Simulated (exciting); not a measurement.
Consider GaS, space group R-3m.

```cif
data_structure
_symmetry_space_group_name_H-M 'P 1'
_symmetry_Int_Tables_number 1
_cell_length_a 8.2558
_cell_length_b 8.2558
_cell_length_c 8.2558
_cell_angle_alpha 25.213
_cell_angle_beta 25.213
_cell_angle_gamma 25.213
_cell_volume 89.85
loop_
_atom_site_label
_atom_site_type_symbol
_atom_site_fract_x
_atom_site_fract_y
_atom_site_fract_z
_atom_site_occupancy
Ga1 Ga 0.05082 0.05082 0.05082 1
Ga2 Ga 0.94918 0.94918 0.94918 1
S3 S 0.76195 0.76195 0.76195 1
S4 S 0.23805 0.23805 0.23805 1
```

Absorber: atom 1, with 3 S at 2.34 Å and 1 Ga at 2.44 Å (distorted tetrahedral, site symmetry 3m). Method: exciting, all-electron LAPW+lo, LDA, exchange and screened direct term (singlet BSE), 3×3×3 shifted k points, 31 conduction bands, |G+q| up to 3 bohr⁻¹, full RPA screening with nempty = 60, Lorentzian half width 0.91 eV.

Q: Predict the Ga K near-edge structure at this level.

Bound core exciton? Yes on this mesh: the first bright state (over 5 % of the brightest) lies at -1.23 eV from the Kohn–Sham onset and at -1.58 eV from the lowest bare transition of its own mesh. Maxima (height): 1.6 eV (1.00) and 9.6 eV (0.56).

Energy from the Kohn–Sham onset, core level to the lowest empty state found on the meshes used; Im ε in relative units:

```
E (eV)  Im ε
  -8.5  0.03
  -8.0  0.03
  -7.5  0.03
  -7.0  0.04
  -6.5  0.04
  -6.0  0.05
  -5.5  0.05
  -5.0  0.06
  -4.5  0.08
  -4.0  0.09
  -3.5  0.11
  -3.0  0.15
  -2.5  0.20
  -2.0  0.30
  -1.5  0.46
  -1.0  0.70
  -0.5  0.87
   0.0  0.91
   0.5  0.92
   1.0  0.96
   1.5  1.00
   2.0  0.99
   2.5  0.95
   3.0  0.96
   3.5  0.93
   4.0  0.80
   4.5  0.66
   5.0  0.57
   5.5  0.52
   6.0  0.49
   6.5  0.48
   7.0  0.49
   7.5  0.51
   8.0  0.53
   8.5  0.54
   9.0  0.55
   9.5  0.56
  10.0  0.55
  10.5  0.54
  11.0  0.53
  11.5  0.52
  12.0  0.51
  12.5  0.50
  13.0  0.48
  13.5  0.46
  14.0  0.44
  14.5  0.43
  15.0  0.43
  15.5  0.42
  16.0  0.40
  16.5  0.39
  17.0  0.39
  17.5  0.37
```

A mesh of 27 points doesn't converge binding energies, and fine structure above the first lines is partly noise of the mesh. The kernel cutoff is low for a compact core orbital, so the effect of exchange is a lower bound. The zero comes from the unshifted 3×3×3 ground-state mesh; it is exact only where the band minimum lies on that mesh. The Kohn–Sham onset, 10205 eV, is no photon energy (tabulated edge of the element: 10367 eV): the scale needs a rigid shift. No quasiparticle correction widens the gap or stretches the bands. Vibrations and energy-dependent lifetimes are left out. The structure is a Materials Project entry, computed there, and may be a hypothetical form.

Measured cost of this study's runs, whether or not they are used above (exciting, LDA, LAPW, GaS, 4 atoms, k-mesh 3×3×3), all on 4 MPI ranks of Intel Xeon at 2.70GHz, shared host:

| run | empty bands | runs | wall time |
| --- | --- | --- | --- |
| SCF | – | 2 | 33 to 34 s each |
| core-level BSE | 31 | 1 | 15 min |

Each time is that of one step. Some steps read the files of earlier runs, which need not all be listed here.

[Banner, clock and machine lines of the logs are left out without a mark of their own.]

[Logs are printed without paths, hosts, clocks, repeated set-up lines and the standing remarks that a program may print on its own settings, such as how far it seeks lower states.]

[Hosts, paths, dates, database ids (printed as entryN), source tags and the programs' standing remarks are cut or masked in the printed files.]
